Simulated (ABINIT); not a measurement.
# Quasiparticle gap of HgS (P3_221) in ABINIT, part 2 of 3

Aim: the G0W0 gap of HgS (P3_221) on PBE, step by step.

ABINIT 10.8.3; PBE and many-body steps on it, plane waves. Known limits of the many-body steps: not at the basis limit; no spin-orbit coupling; coarse k mesh.

So far. Step 2 (Ground state): The gap is indirect, with the least direct gap 0.012 eV higher.

### Step 3. Bands along the symmetry lines

Level of this step: DFT, PBE, plane waves, norm-conserving pseudopotentials (ABINIT).

Levels along a band path, at the cheap level, show where the edges lie and whether the meshes to come will hold them.

Contents of run.abi:

```
acell 3*1.0 Angstrom
rprim 
  4.430708136521 0.000000000020 0.000000000000
  -2.215354068278 3.837105802972 0.000000000000
  0.000000000000 0.000000000000 9.745591000000
ntypat 2
znucl 80 16
natom 6
typat 1 1 1 2 2 2
xred 
  0.241550000000 0.000000000000 0.666666666667
  0.758450000000 0.758450000000 -0.000000000000
  0.000000000000 0.241550000000 0.333333333333
  0.543488000000 0.000000000000 0.166666666667
  0.456512000000 0.456512000000 0.500000000000
  0.000000000000 0.543488000000 0.833333333333
pp_dirpath "pseudos"
pseudos "Hg.upf, S.upf"
ecut 29
iscf -2
irdden 1
kptopt 0
nkpt 39
kpt 
  0.00000000 0.00000000 0.00000000
  0.12500000 0.00000000 0.00000000
  0.25000000 0.00000000 0.00000000
  0.37500000 0.00000000 0.00000000
  0.50000000 0.00000000 0.00000000
  0.45833333 0.08333333 0.00000000
  0.41666666 0.16666666 0.00000000
  0.37500000 0.25000000 0.00000000
  0.33333333 0.33333333 0.00000000
  0.25000000 0.25000000 0.00000000
  0.16666666 0.16666666 0.00000000
  0.08333333 0.08333333 0.00000000
  0.00000000 0.00000000 0.00000000
  0.00000000 0.00000000 0.12500000
  0.00000000 0.00000000 0.25000000
  0.00000000 0.00000000 0.37500000
  0.00000000 0.00000000 0.50000000
  0.12500000 0.00000000 0.50000000
  0.25000000 0.00000000 0.50000000
  0.37500000 0.00000000 0.50000000
  0.50000000 0.00000000 0.50000000
  0.45833333 0.08333333 0.50000000
  0.41666666 0.16666666 0.50000000
  0.37500000 0.25000000 0.50000000
  0.33333333 0.33333333 0.50000000
  0.25000000 0.25000000 0.50000000
  0.16666666 0.16666666 0.50000000
  0.08333333 0.08333333 0.50000000
  0.00000000 0.00000000 0.50000000
  0.50000000 0.00000000 0.50000000
  0.50000000 0.00000000 0.37500000
  0.50000000 0.00000000 0.25000000
  0.50000000 0.00000000 0.12500000
  0.50000000 -0.00000000 0.00000000
  0.33333333 0.33333333 0.50000000
  0.33333333 0.33333333 0.37500000
  0.33333333 0.33333333 0.25000000
  0.33333333 0.33333333 0.12500000
  0.33333333 0.33333333 0.00000000
istwfk *1
nband 46
nbdbuf 2
tolwfr 1e-08
nstep 40
prtwf 0
prtvol 0
indata_prefix "in"
outdata_prefix "out"
tmpdata_prefix "tmp"
```

Command:

```
$ OMP_NUM_THREADS=1 mpirun -n 4 abinit run.abi > log
```

Numbers of over 12 decimals in the logs are rounded to 6 here.

The log of the run:

```text
.Version 10.8.3 of ABINIT. v10.8.2 released Aug 2026.

 Symmetries : space group P3_2 2 1 (#154); Bravais hP (primitive hexag.)
[... echo of the input left out ...]
== DATASET  1 ==================================================================
-   mpi_nproc: 4, omp_nthreads: 1 (-1 if OMP is not activated)

--- !DatasetInfo
iteration_state: {dtset: 1, }
dimensions: {natom: 6, nkpt: 39, mband: 46, nsppol: 1, nspinor: 1, nspden: 1, mpw: 8400, }
cutoff_energies: {ecut:  29.0, pawecutdg:  -1.0, }
electrons: {nelect:   7.80000000E+01, charge:   0.00000000E+00, occopt:   1.00000000E+00, tsmear:   1.00000000E-02, }

 Real(R)+Recip(G) space primitive vectors, cartesian coordinates (Bohr,Bohr^-1):
 R(1)=  8.3728249  0.0000000  0.0000000  G(1)=  0.1194340  0.0689553  0.0000000
 R(2)= -4.1864125  7.2510791  0.0000000  G(2)=  0.0000000  0.1379105  0.0000000
 R(3)=  0.0000000  0.0000000 18.4164979  G(3)=  0.0000000  0.0000000  0.0542991
 Unit cell volume ucvol=  1.1181027E+03 bohr^3
 Angles (23,13,12)=  9.00000000E+01  9.00000000E+01  1.20000000E+02 degrees

 getcut: wavevector=  0.0000  0.0000  0.0000  ngfft=  45  45  90
         ecut(hartree)=     29.000   => boxcut(ratio)=   2.01591

--- Pseudopotential description ------------------------------------------------
- Hg Generated using ONCVPSP code by D. R. Hamann
- 80.00000  20.00000  171031                  znucl, zion, pspdat
12 -101130 3 -1 1262                          pspcod,pspxc,lmax,lloc,mmax
     nproj     2     2     2     1
  pspatm : epsatm=   30.47472117
         --- l  ekb(1:nproj) -->
             0   14.521178    2.011109
             1   10.417902    1.317705
             2    2.272031    0.206815
             3    0.937191
 pspatm: atomic psp has been read  and splines computed

- S Generated using ONCVPSP code by D. R. Hamann
- 16.00000   6.00000  171031                  znucl, zion, pspdat
12 -101130 2 -1 1146                          pspcod,pspxc,lmax,lloc,mmax
     nproj     2     2     2     0
  pspatm : epsatm=    9.01821529
         --- l  ekb(1:nproj) -->
[...]
pspatm: atomic psp has been read  and splines computed

--------------------------------------------------------------------------------

================================================================================
 prteigrs : about to open file out_EIG
 Non-SCF case, kpt    1 (  0.00000  0.00000  0.00000), residuals and eigenvalues=
  7.06E-09  5.59E-09  9.13E-09  2.27E-09  3.85E-09  7.55E-09  8.07E-09  2.46E-09
  3.24E-09  2.47E-09  9.15E-09  5.49E-09  8.89E-09  3.78E-09  7.79E-09  7.97E-09
  9.21E-09  9.39E-09  2.27E-09  3.69E-09  3.34E-09  5.38E-09  6.58E-09  8.85E-09
[...]
2.94E-09  7.43E-09  4.14E-09  5.14E-09  5.47E-08  6.31E-07
 -4.0624E+00 -4.0624E+00 -4.0624E+00 -2.1676E+00 -2.1676E+00 -2.1675E+00
 -2.1613E+00 -2.1613E+00 -2.1613E+00 -2.1609E+00 -2.1609E+00 -2.1609E+00
[...]
2.8138E-01  3.2835E-01  3.3598E-01  3.5271E-01
[...]
Non-SCF case, kpt   38 (  0.33333  0.33333  0.12500), residuals and eigenvalues=
[...]
Non-SCF case, kpt   39 (  0.33333  0.33333  0.00000), residuals and eigenvalues=
[...]
--- !ResultsGS
iteration_state: {dtset: 1, }
comment   : Summary of ground state results
lattice_vectors:
- [  8.3728249,   0.0000000,   0.0000000, ]
- [ -4.1864125,   7.2510791,   0.0000000, ]
- [  0.0000000,   0.0000000,  18.4164979, ]
lattice_lengths: [   8.37282,    8.37282,   18.41650, ]
lattice_angles: [ 90.000,  90.000, 120.000, ] # degrees, (23, 13, 12)
lattice_volume:   1.1181027E+03
convergence: {deltae:  0.000E+00, res2:  0.000E+00, residm:  1.000E-08, diffor:  0.000E+00, }
etotal    :  -5.33000736E+02
entropy   :   0.00000000E+00
fermie    :   1.33380578E-01
cartesian_stress_tensor: null
pressure_GPa: null
xred      :
- [  2.4155E-01,  -1.8504E-17,   6.6667E-01, Hg]
- [  7.5845E-01,   7.5845E-01,   0.0000E+00, Hg]
- [ -4.0907E-17,   2.4155E-01,   3.3333E-01, Hg]
- [  5.4349E-01,  -1.8504E-17,   1.6667E-01,  S]
- [  4.5651E-01,   4.5651E-01,   5.0000E-01,  S]
- [ -4.0907E-17,   5.4349E-01,   8.3333E-01,  S]
cartesian_forces: null
force_length_stats: {min: null, max: null, mean: null, }

 Integrated electronic density in atomic spheres:
 ------------------------------------------------
 Atom  Sphere_radius  Integrated_density
[...]
================================================================================

 ----iterations are completed or convergence reached----

 Mean square residual over all n,k,spin=   56.148E-10; max=  99.997E-10
 reduced coordinates (array xred) for    6 atoms
[...]
0.456512000000      0.456512000000      0.500000000000
      -0.000000000000      0.543488000000      0.833333333333

 cartesian coordinates (angstrom) at end:
[...]
5      1.011336     1.751685     4.872795
    6     -1.204018     2.085421     8.121326
 length scales=  1.889726125908  1.889726125908  1.889726125908 bohr
              =  1.000000000000  1.000000000000  1.000000000000 angstroms
 prteigrs : about to open file out_EIG
 Eigenvalues (hartree) for nkpt=  39  k points:
 kpt#   1, nband= 46, wtk=  1.00000, kpt=  0.0000  0.0000  0.0000 (reduced coord)
[...]
kpt#   2, nband= 46, wtk=  1.00000, kpt=  0.1250  0.0000  0.0000 (reduced coord)
[...]
kpt#   3, nband= 46, wtk=  1.00000, kpt=  0.2500  0.0000  0.0000 (reduced coord)
[...]
kpt#  38, nband= 46, wtk=  1.00000, kpt=  0.3333  0.3333  0.1250 (reduced coord)
[...]
0.24084    0.24733    0.32377    0.32577    0.33017    0.36715
 kpt#  39, nband= 46, wtk=  1.00000, kpt=  0.3333  0.3333  0.0000 (reduced coord)
[...]
-0.07405   -0.07166   -0.07154   -0.07154   -0.07094   -0.06177    0.00292    0.00922
   0.00922    0.03613    0.05554    0.05554    0.10477    0.11239    0.11239    0.23764
   0.24263    0.24263    0.32544    0.32906    0.32906    0.37282

== END DATASET(S) ==============================================================
================================================================================

 -outvars: echo values of variables after computation  --------
            nband          46
             nkpt          39
          spgroup         154
 [... the other variables as echoed above ...]

 Calculation completed.
```

Wall time 1.7 min (4 MPI ranks of Arm Neoverse V1, shared host); peak memory 0.54 GiB.

Numbers from this step:

```
gap                        : 1.668 eV
k of the valence top       : 0, 0, 0.25
k of the conduction bottom : 0, 0, 0
least direct gap           : 1.694 eV
```

The gap is 1.668 eV, −0.014 eV from the run before at this level.

Electronic bands along the path, in eV, zero at the top of the highest filled band:

| point | band 36 | band 37 | band 38 | band 39 | band 40 | band 41 | band 42 | band 43 |
| --- | --- | --- | --- | --- | --- | --- | --- | --- |
| Γ | -1.23 | -0.11 | -0.03 | -0.03 | 1.67 | 3.42 | 3.42 | 4.65 |
| halfway | -1.29 | -0.77 | -0.39 | -0.16 | 2.44 | 3.24 | 3.77 | 4.01 |
| M | -1.58 | -0.75 | -0.53 | -0.40 | 2.25 | 3.12 | 3.28 | 3.54 |
| halfway | -1.58 | -0.76 | -0.65 | -0.58 | 2.47 | 3.04 | 3.45 | 4.17 |
| K | -2.13 | -0.79 | -0.59 | -0.59 | 2.82 | 2.96 | 2.96 | 5.21 |
| halfway | -1.35 | -0.74 | -0.74 | -0.19 | 2.69 | 3.17 | 3.66 | 4.48 |
| Γ | -1.23 | -0.11 | -0.03 | -0.03 | 1.67 | 3.42 | 3.42 | 4.65 |
| halfway | -1.19 | -0.07 | -0.06 | 0.00 | 1.89 | 3.06 | 3.33 | 4.49 |
| A | -1.16 | -0.08 | -0.01 | -0.01 | 2.45 | 2.45 | 3.21 | 4.51 |
| halfway | -1.26 | -0.62 | -0.42 | -0.20 | 2.61 | 2.89 | 3.71 | 4.11 |
| L | -1.48 | -1.37 | -0.46 | -0.45 | 2.33 | 3.03 | 3.32 | 4.00 |
| halfway | -1.70 | -1.35 | -0.78 | -0.44 | 2.67 | 3.04 | 3.74 | 4.04 |
| H | -1.74 | -1.30 | -1.30 | -0.52 | 3.04 | 3.40 | 3.40 | 4.88 |
| halfway | -1.32 | -0.66 | -0.54 | -0.33 | 2.68 | 2.94 | 3.69 | 4.57 |
| A | -1.16 | -0.08 | -0.01 | -0.01 | 2.45 | 2.45 | 3.21 | 4.51 |
| jump to L | -1.48 | -1.37 | -0.46 | -0.45 | 2.33 | 3.03 | 3.32 | 4.00 |
| halfway | -1.55 | -1.03 | -0.51 | -0.41 | 2.47 | 2.73 | 3.47 | 3.76 |
| M | -1.58 | -0.75 | -0.53 | -0.40 | 2.25 | 3.12 | 3.28 | 3.54 |
| jump to H | -1.74 | -1.30 | -1.30 | -0.52 | 3.04 | 3.40 | 3.40 | 4.88 |
| halfway | -1.90 | -1.01 | -1.00 | -0.46 | 2.94 | 3.07 | 3.25 | 5.05 |
| K | -2.13 | -0.79 | -0.59 | -0.59 | 2.82 | 2.96 | 2.96 | 5.21 |

### Step 4. Empty states on the mesh, 3×3×2 mesh, 171 bands

The sums over transitions need many empty states on a uniform mesh; this step solves for them.

Contents of run.abi:

```
acell 3*1.0 Angstrom
rprim 
  4.430708136521 0.000000000020 0.000000000000
  -2.215354068278 3.837105802972 0.000000000000
  0.000000000000 0.000000000000 9.745591000000
ntypat 2
znucl 80 16
natom 6
typat 1 1 1 2 2 2
xred 
  0.241550000000 0.000000000000 0.666666666667
  0.758450000000 0.758450000000 -0.000000000000
  0.000000000000 0.241550000000 0.333333333333
  0.543488000000 0.000000000000 0.166666666667
  0.456512000000 0.456512000000 0.500000000000
  0.000000000000 0.543488000000 0.833333333333
pp_dirpath "pseudos"
pseudos "Hg.upf, S.upf"
ecut 29
ngkpt 3 3 2
nshiftk 1
shiftk 0 0 0
kptopt 1
chksymbreak 0
iscf -2
irdden 1
istwfk *1
nband 171
nbdbuf 14
tolwfr 1e-09
nstep 60
prtvol 0
indata_prefix "in"
outdata_prefix "out"
tmpdata_prefix "tmp"
```

The log of the run:

```text
.Version 10.8.3 of ABINIT. v10.8.2 released Aug 2026.

 Symmetries : space group P3_2 2 1 (#154); Bravais hP (primitive hexag.)
[... echo of the input left out ...]
== DATASET  1 ==================================================================
-   mpi_nproc: 4, omp_nthreads: 1 (-1 if OMP is not activated)

--- !DatasetInfo
iteration_state: {dtset: 1, }
dimensions: {natom: 6, nkpt: 6, mband: 171, nsppol: 1, nspinor: 1, nspden: 1, mpw: 8400, }
cutoff_energies: {ecut:  29.0, pawecutdg:  -1.0, }
electrons: {nelect:   7.80000000E+01, charge:   0.00000000E+00, occopt:   1.00000000E+00, tsmear:   1.00000000E-02, }

 Real(R)+Recip(G) space primitive vectors, cartesian coordinates (Bohr,Bohr^-1):
 R(1)=  8.3728249  0.0000000  0.0000000  G(1)=  0.1194340  0.0689553  0.0000000
 R(2)= -4.1864125  7.2510791  0.0000000  G(2)=  0.0000000  0.1379105  0.0000000
 R(3)=  0.0000000  0.0000000 18.4164979  G(3)=  0.0000000  0.0000000  0.0542991
 Unit cell volume ucvol=  1.1181027E+03 bohr^3
 Angles (23,13,12)=  9.00000000E+01  9.00000000E+01  1.20000000E+02 degrees

 getcut: wavevector=  0.0000  0.0000  0.0000  ngfft=  45  45  90
         ecut(hartree)=     29.000   => boxcut(ratio)=   2.01591

--- Pseudopotential description ------------------------------------------------
- Hg Generated using ONCVPSP code by D. R. Hamann
- 80.00000  20.00000  171031                  znucl, zion, pspdat
12 -101130 3 -1 1262                          pspcod,pspxc,lmax,lloc,mmax
     nproj     2     2     2     1
  pspatm : epsatm=   30.47472117
         --- l  ekb(1:nproj) -->
             0   14.521178    2.011109
             1   10.417902    1.317705
             2    2.272031    0.206815
             3    0.937191
 pspatm: atomic psp has been read  and splines computed

- S Generated using ONCVPSP code by D. R. Hamann
- 16.00000   6.00000  171031                  znucl, zion, pspdat
12 -101130 2 -1 1146                          pspcod,pspxc,lmax,lloc,mmax
     nproj     2     2     2     0
  pspatm : epsatm=    9.01821529
         --- l  ekb(1:nproj) -->
[...]
pspatm: atomic psp has been read  and splines computed

--------------------------------------------------------------------------------

================================================================================
 prteigrs : about to open file out_EIG
 Non-SCF case, kpt    1 (  0.00000  0.00000  0.00000), residuals and eigenvalues=
  2.85E-10  3.22E-10  9.97E-10  4.55E-10  6.43E-10  8.52E-10  7.92E-10  2.54E-10
  4.57E-10  2.05E-10  4.02E-10  6.31E-10  5.59E-10  3.39E-10  7.16E-10  2.21E-10
  4.74E-10  2.20E-10  1.21E-10  3.11E-10  1.04E-10  1.99E-10  2.21E-10  7.22E-10
[...]
-4.0624E+00 -4.0624E+00 -4.0624E+00 -2.1676E+00 -2.1676E+00 -2.1675E+00
 -2.1613E+00 -2.1613E+00 -2.1613E+00 -2.1609E+00 -2.1609E+00 -2.1609E+00
 -3.3025E-01 -2.9927E-01 -2.9927E-01 -1.1756E-01 -1.1756E-01 -9.9787E-02
[...]
1.6402E+00  1.6439E+00  1.6439E+00  1.6536E+00  1.6631E+00  1.6631E+00
  1.6716E+00  1.6875E+00  1.6875E+00  1.6971E+00  1.7116E+00  1.7117E+00
[...]
prteigrs : prtvol=0 or 1, do not print more k-points.

--- !ResultsGS
iteration_state: {dtset: 1, }
comment   : Summary of ground state results
lattice_vectors:
- [  8.3728249,   0.0000000,   0.0000000, ]
- [ -4.1864125,   7.2510791,   0.0000000, ]
- [  0.0000000,   0.0000000,  18.4164979, ]
lattice_lengths: [   8.37282,    8.37282,   18.41650, ]
lattice_angles: [ 90.000,  90.000, 120.000, ] # degrees, (23, 13, 12)
lattice_volume:   1.1181027E+03
convergence: {deltae:  0.000E+00, res2:  0.000E+00, residm:  9.970E-10, diffor:  0.000E+00, }
etotal    :  -5.33000736E+02
entropy   :   0.00000000E+00
fermie    :   1.33380578E-01
cartesian_stress_tensor: null
pressure_GPa: null
xred      :
- [  2.4155E-01,  -1.8504E-17,   6.6667E-01, Hg]
- [  7.5845E-01,   7.5845E-01,   0.0000E+00, Hg]
- [ -4.0907E-17,   2.4155E-01,   3.3333E-01, Hg]
- [  5.4349E-01,  -1.8504E-17,   1.6667E-01,  S]
- [  4.5651E-01,   4.5651E-01,   5.0000E-01,  S]
- [ -4.0907E-17,   5.4349E-01,   8.3333E-01,  S]
cartesian_forces: null
force_length_stats: {min: null, max: null, mean: null, }

 Integrated electronic density in atomic spheres:
 ------------------------------------------------
 Atom  Sphere_radius  Integrated_density
[...]
================================================================================

 ----iterations are completed or convergence reached----

 Mean square residual over all n,k,spin=   47.334E-11; max=  99.704E-11
 reduced coordinates (array xred) for    6 atoms
[...]
-0.000000000000      0.543488000000      0.833333333333

 cartesian coordinates (angstrom) at end:
    1      1.070238     4.83e-12     6.497061
    2      1.680235     2.910253     0.000000
    3     -0.535119     0.926853     3.248530
    4      2.408037     1.087e-11     1.624265
    5      1.011336     1.751685     4.872795
    6     -1.204018     2.085421     8.121326
 length scales=  1.889726125908  1.889726125908  1.889726125908 bohr
              =  1.000000000000  1.000000000000  1.000000000000 angstroms
 prteigrs : about to open file out_EIG
 Eigenvalues (hartree) for nkpt=   6  k points:
 kpt#   1, nband=171, wtk=  0.05556, kpt=  0.0000  0.0000  0.0000 (reduced coord)
[...]
1.58929    1.59538    1.61991    1.61991    1.64021    1.64386    1.64386    1.65363
   1.66307    1.66307    1.67162    1.68746    1.68746    1.69712    1.71163    1.71166
   1.72433    1.72442    1.76125
 prteigrs : prtvol=0 or 1, do not print more k-points.

== END DATASET(S) ==============================================================
================================================================================

 -outvars: echo values of variables after computation  --------
            nband         171
             nkpt           6
          spgroup         154
 [... the other variables as echoed above ...]

 Calculation completed.
```

Run time: 2.3 min. Hardware: 4 MPI ranks; peak memory 0.48 GiB; 9.3 min of CPU time.

This step gave:

| Property | Result |
| --- | --- |
| gap | 1.682 eV |
| k of the valence top | 0, 0, 0.5 |
| k of the conduction bottom | 0, 0, 0 |
| least direct gap | 1.694 eV |
| k points computed | 6 |
| lowest point of the top converged band, above the valence top | 40.48 eV |

On this mesh the gap is 1.682 eV.

### Step 5. Screening, 3×3×2 mesh, 157 bands, screening to 103.4 eV

The RPA dielectric matrix is built and inverted for each q.

This step: RPA screening on PBE, plane waves, norm-conserving pseudopotentials.

run.abi, as its differences from that of step 4:

```diff
@@ -24,10 +24,11 @@
 chksymbreak 0
-iscf -2
-irdden 1
 istwfk *1
-nband 171
-nbdbuf 14
-tolwfr 1e-09
-nstep 60
-prtvol 0
+occopt 1
+irdwfk 1
+optdriver 3
+nband 157
+ecuteps 3.8
+inclvkb 2
+awtr 1
+symchi 1
 indata_prefix "in"
```

The log of the run:

```text
.Version 10.8.3 of ABINIT. v10.8.2 released Aug 2026.

 Symmetries : space group P3_2 2 1 (#154); Bravais hP (primitive hexag.)
[... echo of the input left out ...]
== DATASET  1 ==================================================================
-   mpi_nproc: 4, omp_nthreads: 1 (-1 if OMP is not activated)

--- !DatasetInfo
iteration_state: {dtset: 1, }
dimensions: {natom: 6, nkpt: 6, mband: 157, nsppol: 1, nspinor: 1, nspden: 1, mpw: 8400, }
cutoff_energies: {ecut:  29.0, pawecutdg:  -1.0, }
electrons: {nelect:   7.80000000E+01, charge:   0.00000000E+00, occopt:   1.00000000E+00, tsmear:   1.00000000E-02, }

 SCREENING: Calculation of the susceptibility and dielectric matrices

 Based on a program developped by R.W. Godby, V. Olevano, G. Onida, and L. Reining.
 Incorporated in ABINIT by V. Olevano, G.-M. Rignanese, and M. Torrent.
.Using double precision arithmetic ; gwpc =  8

[... cell and pseudopotentials left out ...]
--------------------------------------------------------------------------------

 ==== K-mesh for the wavefunctions ====
 Number of points in the irreducible wedge :     6
[... list of points left out ...]
 Together with  6 symmetry operations and time-reversal symmetry
 yields    18 points in the full Brillouin Zone.

 ==== Q-mesh for the screening function ====
 Number of points in the irreducible wedge :     6
[... list of points left out ...]
 Together with  6 symmetry operations and time-reversal symmetry
 yields    18 points in the full Brillouin Zone.

 setmesh: FFT mesh size selected  =    27x   27x   72
          total number of points  =        52488

 vcoul_init : cutoff-mode = AUXILIARY_FUNCTION
 q-points for optical limit:   1
     1)      0.000010    0.000020    0.000030

- screening: taking advantage of time-reversal symmetry
- Maximum band index for partially occupied states nbvw = 39
- Remaining bands to be divided among processors   nbcw = 118
- Number of bands treated by each node ~29

 Number of electrons calculated from density =   78.0000; Expected =   78.0000
 average of density, n =  0.069761
 r_s =    1.5070
 omega_plasma =   25.4778 [eV]

 calculating chi0 at frequencies [eV] :
  1    0.000000E+00    0.000000E+00
  2    0.000000E+00    2.547781E+01

--------------------------------------------------------------------------------
  q-point number  1        q = ( 0.000000, 0.000000, 0.000000) [r.l.u.]
--------------------------------------------------------------------------------
[... chi0 elements left out ...]
 For q-point:  0.000010 0.000020 0.000030
  dielectric constant =   6.3326
  dielectric constant without local fields =   7.7797

  Average fulfillment of the sum rule on Im[epsilon] for q-point    1 :     56.93  [%]
[... wings left out ...]
  q-point number  2        q = ( 0.333333, 0.000000, 0.000000) [r.l.u.]
--------------------------------------------------------------------------------
[... chi0 elements left out ...]
  Average fulfillment of the sum rule on Im[epsilon] for q-point    2 :     58.89  [%]

 [... 4 further q-points ...]
```

The job ended after 2.5 min (4 MPI ranks; peak memory 2.2 GiB; 10 min of CPU time).

Numbers from this step:

| Property | Result |
| --- | --- |
| ε∞ with local fields, on this mesh, along the program's q direction | 6.333 |
| the same without local fields | 7.780 |
| plasma frequency | 25.48 eV |
| plane waves in the screening matrix | 401 |

Local fields lower ε∞ by 19 %. On a Γ-centred mesh this coarse the value itself is usually too large, while a short band sum pulls it down.

(Part 2 of 3 ends here.)

[Paths, hosts, dates, memory and timing lines, banners, echoed tables and standing remarks are left out of the program output.]

[Logs are printed without paths, hosts, clocks, repeated set-up lines and the standing remarks that a program may print on its own settings, such as how far it seeks lower states.]

[Runs of the session that timed out or met a known fault of the program may be left out.]

[Hosts, paths, dates, database ids (printed as entryN), source tags and the programs' standing remarks are cut or masked in the printed files.]

[G0W0 gaps are taken among the corrected bands and points alone; a level outside them can change the order at an edge.]

[Where the unnamed code stands beside ABINIT at settings called matched, ABINIT's density can come from a denser mesh and the files from another edition; pairs whose starting gaps differed by over 0.03 eV were left out, so agreement reads better than it is.]
